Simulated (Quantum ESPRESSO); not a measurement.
# The valence band of TiS2 as photoemission sees it, part 15 of 22

Wanted: projected DOS of TiS2, weighted into photoemission and X-ray emission spectra, at several levels of theory.

Quantum ESPRESSO 7.5; DFT, PBE, plane waves, ultrasoft GBRV pseudopotentials, scalar-relativistic (the session's first sound run).

So far. Step 13 (With PBEsol: bands): Of the bands kept, 3 cross the Fermi level on this path. Step 14 (Another Hubbard U: self-consistent run): The run ends at a pressure of 7.71 GPa, with forces up to 0.18 eV/Å.

The database entry behind the starting cell is an old determination (1949), so it need not match the best structure at ambient conditions.

### 16. Projected DOS and spectra

Level of this step: DFT, PBE+U, plane waves, ultrasoft GBRV pseudopotentials, scalar-relativistic (Quantum ESPRESSO).

projwfc.x splits the states by atom and shell, which the spectra need, since each shell has its own cross section.

The input, projwfc.in:

```
&projwfc
  prefix = 'pes'
  outdir = './tmp'
  filpdos = 'pes'
  ngauss = 0
  degauss = 0.00735
  DeltaE = 0.05
  Emin = -19.16
  Emax = 20.84
/
```

Launch:

```console
$ OMP_NUM_THREADS=1 mpirun -n 4 projwfc.x -nk 4 -in projwfc.in > projwfc.out
```

What it wrote:

```text
[banner, memory and clock lines left out]
Program PROJWFC v.7.5 starts

          URL

     ./tmp/pes.save/

     IMPORTANT: XC functional enforced from input :
     Exchange-correlation= PBE
                           (   1   4   3   4   0   0   0)
     Any further DFT definition will be discarded
     Please, verify this is what you really want

     G-vector sticks info

     Check: negative core charge=   -0.000003

     negative rho (up, down):  1.778E-03 0.000E+00

     Gaussian broadening (read from input): ngauss,degauss=   0    0.007350

     Calling projwave ....

  Problem Sizes
  natomwfc =           18
  nbnd     =           22
  nkstot   =          131
  npwx     =         1681
  nkb      =           54

     Atomic states used for projection
     (read from pseudopotential files):

     state #   1: atom   1 (Ti ), wfc  1 (l=0 m= 1)
     state #   2: atom   1 (Ti ), wfc  2 (l=1 m= 1)
     state #   3: atom   1 (Ti ), wfc  2 (l=1 m= 2)
     state #   4: atom   1 (Ti ), wfc  2 (l=1 m= 3)
     state #   5: atom   1 (Ti ), wfc  3 (l=0 m= 1)
     state #   6: atom   1 (Ti ), wfc  4 (l=2 m= 1)
     state #   7: atom   1 (Ti ), wfc  4 (l=2 m= 2)
     state #   8: atom   1 (Ti ), wfc  4 (l=2 m= 3)
     state #   9: atom   1 (Ti ), wfc  4 (l=2 m= 4)
     state #  10: atom   1 (Ti ), wfc  4 (l=2 m= 5)
     state #  11: atom   2 (S  ), wfc  1 (l=0 m= 1)
     state #  12: atom   2 (S  ), wfc  2 (l=1 m= 1)
     state #  13: atom   2 (S  ), wfc  2 (l=1 m= 2)
     state #  14: atom   2 (S  ), wfc  2 (l=1 m= 3)
     state #  15: atom   3 (S  ), wfc  1 (l=0 m= 1)
     state #  16: atom   3 (S  ), wfc  2 (l=1 m= 1)
     state #  17: atom   3 (S  ), wfc  2 (l=1 m= 2)
     state #  18: atom   3 (S  ), wfc  2 (l=1 m= 3)

 k =   0.0000000000  0.0000000000  0.0000000000
==== e(   1) =   -51.30956 eV ====
     psi = 0.981*[#   1]+0.006*[#  12]+0.006*[#  16]+0.003*[#   5]+0.002*[#  11]
          +0.002*[#  15]
    |psi|^2 = 1.000
==== e(   2) =   -27.45645 eV ====
     psi = 0.991*[#   2]+0.003*[#  11]+0.003*[#  15]+0.001*[#  12]+0.001*[#  16]

    |psi|^2 = 1.000
==== e(   3) =   -27.42809 eV ====
     psi = 0.499*[#   3]+0.499*[#   4]
    |psi|^2 = 1.000
==== e(   4) =   -27.42809 eV ====
     psi = 0.499*[#   3]+0.499*[#   4]
    |psi|^2 = 1.000
==== e(   5) =    -5.78722 eV ====
     psi = 0.357*[#   5]+0.316*[#  11]+0.316*[#  15]+0.008*[#   1]+0.001*[#  12]
          +0.001*[#  16]
    |psi|^2 = 1.000
==== e(   6) =    -4.03156 eV ====
     psi = 0.491*[#  11]+0.491*[#  15]+0.007*[#   2]+0.002*[#  12]+0.002*[#  16]

    |psi|^2 = 0.995
==== e(   7) =     2.83799 eV ====
     psi = 0.406*[#  12]+0.406*[#  16]+0.071*[#   6]+0.046*[#   5]+0.028*[#  11]
          +0.028*[#  15]+0.010*[#   1]
    |psi|^2 = 0.994
==== e(   8) =     5.16696 eV ====
     psi = 0.140*[#   9]+0.140*[#  10]+0.122*[#  13]+0.122*[#  14]+0.122*[#  17]
          +0.122*[#  18]+0.107*[#   7]+0.107*[#   8]
    |psi|^2 = 0.985
==== e(   9) =     5.16696 eV ====
     psi = 0.140*[#   9]+0.140*[#  10]+0.122*[#  13]+0.122*[#  14]+0.122*[#  17]
          +0.122*[#  18]+0.107*[#   7]+0.107*[#   8]
    |psi|^2 = 0.985
==== e(  10) =     8.03486 eV ====
     psi = 0.490*[#  12]+0.490*[#  16]+0.002*[#  11]+0.002*[#  15]+0.002*[#   2]

    |psi|^2 = 0.987
==== e(  11) =     8.09853 eV ====
     psi = 0.246*[#  13]+0.246*[#  14]+0.246*[#  17]+0.246*[#  18]+0.001*[#   3]
          +0.001*[#   4]
    |psi|^2 = 0.988
==== e(  12) =     8.09853 eV ====
     psi = 0.246*[#  13]+0.246*[#  14]+0.246*[#  17]+0.246*[#  18]+0.001*[#   3]
          +0.001*[#   4]
    |psi|^2 = 0.988
==== e(  13) =     9.84135 eV ====
     psi = 0.358*[#   7]+0.358*[#   8]+0.092*[#   9]+0.092*[#  10]+0.014*[#  13]
          +0.014*[#  14]+0.014*[#  17]+0.014*[#  18]
    |psi|^2 = 0.956
==== e(  14) =     9.84135 eV ====
     psi = 0.358*[#   7]+0.358*[#   8]+0.092*[#   9]+0.092*[#  10]+0.014*[#  13]
          +0.014*[#  14]+0.014*[#  17]+0.014*[#  18]
    |psi|^2 = 0.956
==== e(  15) =    10.49729 eV ====
     psi = 0.872*[#   6]+0.037*[#  12]+0.037*[#  16]+0.002*[#   5]
    |psi|^2 = 0.949
==== e(  16) =    11.42352 eV ====
     psi = 0.249*[#   9]+0.249*[#  10]+0.113*[#  13]+0.113*[#  14]+0.113*[#  17]
          +0.113*[#  18]+0.015*[#   7]+0.015*[#   8]
    |psi|^2 = 0.982
[...]
psi = 0.249*[#   9]+0.249*[#  10]+0.113*[#  13]+0.113*[#  14]+0.113*[#  17]
          +0.113*[#  18]+0.015*[#   7]+0.015*[#   8]
[...]
psi = 0.004*[#  12]+0.004*[#  16]+0.002*[#  11]+0.002*[#  15]
[...]
psi = 0.548*[#   5]+0.141*[#  11]+0.141*[#  15]+0.044*[#  12]+0.044*[#  16]
          +0.002*[#   6]
[...]
psi = 0.052*[#   6]
[...]
k =   0.0000000000  0.0000000000  0.0748902546
[...]
psi = 0.980*[#   1]+0.007*[#  12]+0.007*[#  16]+0.003*[#   5]+0.002*[#  11]
          +0.002*[#  15]
[...]
psi = 0.499*[#   3]+0.499*[#   4]
[...]
psi = 0.499*[#   3]+0.499*[#   4]
[...]
+0.003*[#  16]
[...]
+0.002*[#   5]
[...]
+0.033*[#  15]+0.010*[#   1]
[...]
+0.122*[#  18]+0.108*[#   7]+0.108*[#   8]
[...]
+0.122*[#  18]+0.108*[#   7]+0.108*[#   8]
[...]
+0.003*[#   5]+0.002*[#   2]
[...]
+0.001*[#   4]
[...]
+0.001*[#   4]
[...]
+0.013*[#  14]+0.013*[#  17]+0.013*[#  18]
[...]
+0.013*[#  14]+0.013*[#  17]+0.013*[#  18]
[...]
+0.003*[#  15]
[...]
+0.114*[#  18]+0.017*[#   7]+0.017*[#   8]
[...]
+0.114*[#  18]+0.017*[#   7]+0.017*[#   8]
[...]
+0.001*[#   1]
[...]
psi = 0.049*[#   6]
[...]
k =   0.0000000000  0.0000000000  0.1497805092
[...]
+0.002*[#  15]
[...]
psi = 0.991*[#   2]+0.003*[#  11]+0.003*[#  15]
[...]
psi = 0.499*[#   3]+0.499*[#   4]
[...]
psi = 0.499*[#   3]+0.499*[#   4]
[...]
+0.008*[#  16]
[...]
+0.007*[#   2]
[...]
+0.042*[#   5]+0.009*[#   1]
[...]
+0.121*[#  18]+0.109*[#   7]+0.109*[#   8]
[...]
+0.121*[#  18]+0.109*[#   7]+0.109*[#   8]
[...]
+0.011*[#  17]+0.011*[#  18]+0.009*[#   7]+0.009*[#   8]+0.003*[#   9]
          +0.003*[#  10]+0.001*[#  11]+0.001*[#  15]+0.001*[#   5]
[...]
+0.092*[#  18]+0.028*[#   6]+0.011*[#   7]+0.011*[#   8]+0.008*[#  12]
          +0.008*[#  16]+0.004*[#  11]+0.004*[#  15]+0.002*[#   5]
[...]
psi = 0.045*[#   6]+0.001*[#   9]+0.001*[#  10]
[...]
k =   0.0000000000  0.0962250449  0.1497805092
[...]
psi = 0.991*[#   2]+0.003*[#  11]+0.003*[#  15]
[...]
+0.007*[#   6]+0.004*[#  11]+0.004*[#  15]+0.002*[#   5]
[...]
+0.001*[#  11]+0.001*[#  15]+0.001*[#   9]+0.001*[#  10]
[...]
+0.005*[#   9]+0.005*[#  10]+0.005*[#  11]+0.005*[#  15]
[...]
+0.006*[#  15]+0.005*[#  12]+0.005*[#  16]+0.003*[#   5]
[...]
+0.003*[#  17]+0.003*[#  18]+0.003*[#   7]+0.003*[#   8]
[...]
psi = 0.038*[#   6]+0.003*[#   9]+0.003*[#  10]
[...]
k =   0.0000000000  0.0962250449  0.2246707638
[...]
psi = 0.991*[#   2]+0.003*[#  11]+0.003*[#  15]
[...]
+0.009*[#   7]+0.009*[#   8]+0.002*[#   9]+0.002*[#  10]
[...]
+0.006*[#  15]+0.002*[#  12]+0.002*[#  16]+0.002*[#   5]
[...]
+0.002*[#   7]+0.002*[#   8]+0.002*[#  11]+0.002*[#  15]
[...]
+0.002*[#  14]+0.002*[#  15]+0.002*[#  17]+0.002*[#  18]
[...]
k =   0.0000000000  0.0962250449 -0.2995610184
[...]
psi = 0.991*[#   2]+0.003*[#  11]+0.003*[#  15]
[...]
psi = 0.499*[#   3]+0.499*[#   4]
[...]
+0.003*[#  13]+0.003*[#  14]+0.003*[#  17]+0.003*[#  18]
[...]
psi = 0.002*[#  13]+0.002*[#  14]+0.002*[#  17]+0.002*[#  18]
[...]
psi = 0.012*[#   9]+0.012*[#  10]+0.004*[#   7]+0.004*[#   8]
[...]
k =   0.0000000000  0.1924500897  0.0000000000
[...]
psi = 0.487*[#   3]+0.487*[#   4]+0.019*[#   2]+0.001*[#   5]
[...]
psi = 0.498*[#   3]+0.498*[#   4]
[...]
psi = 0.003*[#  13]+0.003*[#  14]+0.003*[#  17]+0.003*[#  18]
[...]
k =   0.0000000000  0.1924500897  0.0748902546
[...]
psi = 0.498*[#   3]+0.498*[#   4]
[...]
psi = 0.002*[#   7]+0.002*[#   8]
[...]
psi = 0.003*[#  13]+0.003*[#  14]+0.003*[#  17]+0.003*[#  18]
[...]
k =   0.0000000000  0.1924500897  0.1497805092
[...]
psi = 0.498*[#   3]+0.498*[#   4]
[...]
k =   0.0000000000  0.1924500897  0.2246707638
[...]
psi = 0.498*[#   3]+0.498*[#   4]
[...]
psi = 0.001*[#   7]+0.001*[#   8]
[...]
k =   0.0000000000  0.1924500897 -0.2995610184
[...]
psi = 0.498*[#   3]+0.498*[#   4]
[...]
k =   0.0000000000  0.2886751346  0.0000000000
[...]
psi = 0.021*[#   6]+0.004*[#   9]+0.004*[#  10]
[...]
k =   0.0000000000  0.2886751346  0.0748902546
[...]
k =   0.0000000000  0.2886751346  0.1497805092
[...]
k =   0.0000000000  0.2886751346  0.2246707638
[...]
k =   0.0000000000  0.2886751346 -0.2995610184
[...]
k =   0.0000000000  0.3849001794  0.0000000000
[...]
+0.003*[#  18]
[...]
+0.001*[#   1]
[...]
k =   0.0000000000  0.3849001794  0.0748902546
[...]
+0.001*[#  18]
[...]
+0.002*[#   1]
[...]
+0.001*[#   1]
[...]
+0.139*[#  18]+0.059*[# 
[... cut ...]
[...]
+0.002*[#   1]
[...]
k =  -0.0833333333  0.3367876570 -0.1497805092
[...]
k =  -0.0833333333  0.3367876570 -0.2246707638
[...]
+0.008*[#  10]+0.006*[#   5]+0.002*[#   2]
[...]
+0.009*[#   6]+0.005*[#  11]+0.005*[#  15]
[...]
+0.020*[#  18]+0.002*[#  11]+0.002*[#  15]
[...]
+0.002*[#  12]+0.002*[#  16]+0.002*[#   9]+0.002*[#  10]
[...]
k =  -0.0833333333  0.4330127019 -0.0748902546
[...]
+0.002*[#  12]+0.002*[#  16]+0.001*[#   5]
[...]
+0.001*[#   3]+0.001*[#   4]
[...]
+0.002*[#   1]
[...]
+0.001*[#   3]+0.001*[#   4]
[...]
+0.002*[#   4]+0.002*[#   1]
[...]
+0.025*[#   6]+0.018*[#   5]+0.010*[#  11]+0.010*[#  15]
[...]
+0.015*[#   6]+0.006*[#  11]+0.006*[#  15]
[...]
+0.018*[#  11]+0.018*[#  15]+0.002*[#   2]+0.001*[#   5]
[...]
+0.009*[#   6]+0.005*[#   5]+0.002*[#   3]+0.002*[#   4]
[...]
+0.009*[#  16]+0.009*[#  11]+0.009*[#  15]+0.008*[#   5]
[...]
+0.006*[#  16]+0.002*[#   5]+0.001*[#  11]+0.001*[#  15]
[...]
+0.010*[#  17]+0.010*[#  18]+0.001*[#  11]+0.001*[#  15]
[...]
+0.002*[#  15]+0.001*[#  12]+0.001*[#  16]
[...]
+0.023*[#  18]+0.010*[#  11]+0.010*[#  15]+0.001*[#   5]
[...]
+0.002*[#  11]+0.002*[#  15]
[...]
+0.014*[#  17]+0.014*[#  18]+0.012*[#  12]+0.012*[#  16]+0.007*[#   7]
          +0.007*[#   8]+0.007*[#  11]+0.007*[#  15]+0.004*[#   6]+0.003*[#   1]

[...]
+0.003*[#   8]+0.002*[#  13]+0.002*[#  14]+0.002*[#  17]+0.002*[#  18]
          +0.001*[#  12]+0.001*[#  16]
    |psi|^2 = 0.076
==== e(  21) =    17.34349 eV ====
     psi = 0.064*[#   5]+0.009*[#  13]+0.009*[#  14]+0.009*[#  17]+0.009*[#  18]
          +0.005*[#  12]+0.005*[#  16]+0.004*[#   6]+0.002*[#   7]+0.002*[#   8]
          +0.002*[#  11]+0.002*[#  15]+0.001*[#   1]+0.001*[#   9]+0.001*[#  10]

    |psi|^2 = 0.123
==== e(  22) =    18.11569 eV ====
     psi = 0.143*[#   5]+0.017*[#  12]+0.017*[#  16]+0.010*[#  13]+0.010*[#  14]
          +0.010*[#  17]+0.010*[#  18]+0.005*[#  11]+0.005*[#  15]+0.003*[#   6]
          +0.003*[#   7]+0.003*[#   8]+0.002*[#   1]
    |psi|^2 = 0.237

 k =  -0.0833333333  0.4330127019 -0.1497805092
==== e(   1) =   -51.30006 eV ====
     psi = 0.981*[#   1]+0.003*[#  13]+0.003*[#  14]+0.003*[#  17]+0.003*[#  18]
          +0.002*[#  12]+0.002*[#  16]+0.001*[#   5]
    |psi|^2 = 1.000
==== e(   2) =   -27.52431 eV ====
     psi = 0.492*[#   3]+0.492*[#   4]+0.004*[#  12]+0.004*[#  16]+0.002*[#  11]
          +0.002*[#  15]+0.001*[#   5]
    |psi|^2 = 1.000
==== e(   3) =   -27.45493 eV ====
     psi = 0.496*[#   3]+0.496*[#   4]+0.002*[#   2]+0.001*[#  13]+0.001*[#  14]
          +0.001*[#  17]+0.001*[#  18]
    |psi|^2 = 1.000
==== e(   4) =   -27.43750 eV ====
     psi = 0.988*[#   2]+0.002*[#  13]+0.002*[#  14]+0.002*[#  17]+0.002*[#  18]
          +0.001*[#   3]+0.001*[#   4]
    |psi|^2 = 1.000
==== e(   5) =    -4.28723 eV ====
     psi = 0.422*[#  11]+0.422*[#  15]+0.099*[#   5]+0.009*[#  12]+0.009*[#  16]
          +0.005*[#  13]+0.005*[#  14]+0.005*[#  17]+0.005*[#  18]+0.003*[#   3]
          +0.003*[#   4]+0.002*[#   1]+0.002*[#   7]+0.002*[#   8]+0.002*[#   9]
          +0.002*[#  10]
    |psi|^2 = 0.997
==== e(   6) =    -3.96090 eV ====
     psi = 0.454*[#  11]+0.454*[#  15]+0.024*[#   7]+0.024*[#   8]+0.012*[#   9]
          +0.012*[
```

Wall time 1.7 s (4 MPI ranks of Intel Xeon Platinum 8488C (Sapphire Rapids), shared host).

This step gave:

```yaml
zero_of_energy: valence-band maximum
gap_from_the_dos_mesh: 1.372 eV
share_of_occupied_states_in_no_projected_shell: 0.0125 of the occupied states in the window
```

(Continued in part 16 of 22.)

[Logs are printed without paths, hosts, clocks, repeated set-up lines and the standing remarks that a program may print on its own settings, such as how far it seeks lower states.]

[Hosts, paths, dates, database ids (printed as entryN), source tags and the programs' standing remarks are cut or masked in the printed files.]

[Maps of the electrostatic potential energy from the unnamed code leave out the sawtooth potential of an applied field or a dipole correction, so their vacuum need not be flat; work functions include it.]

[Peak lists hold at most the 14 tallest peaks of each spectrum; further lines can be left out.]
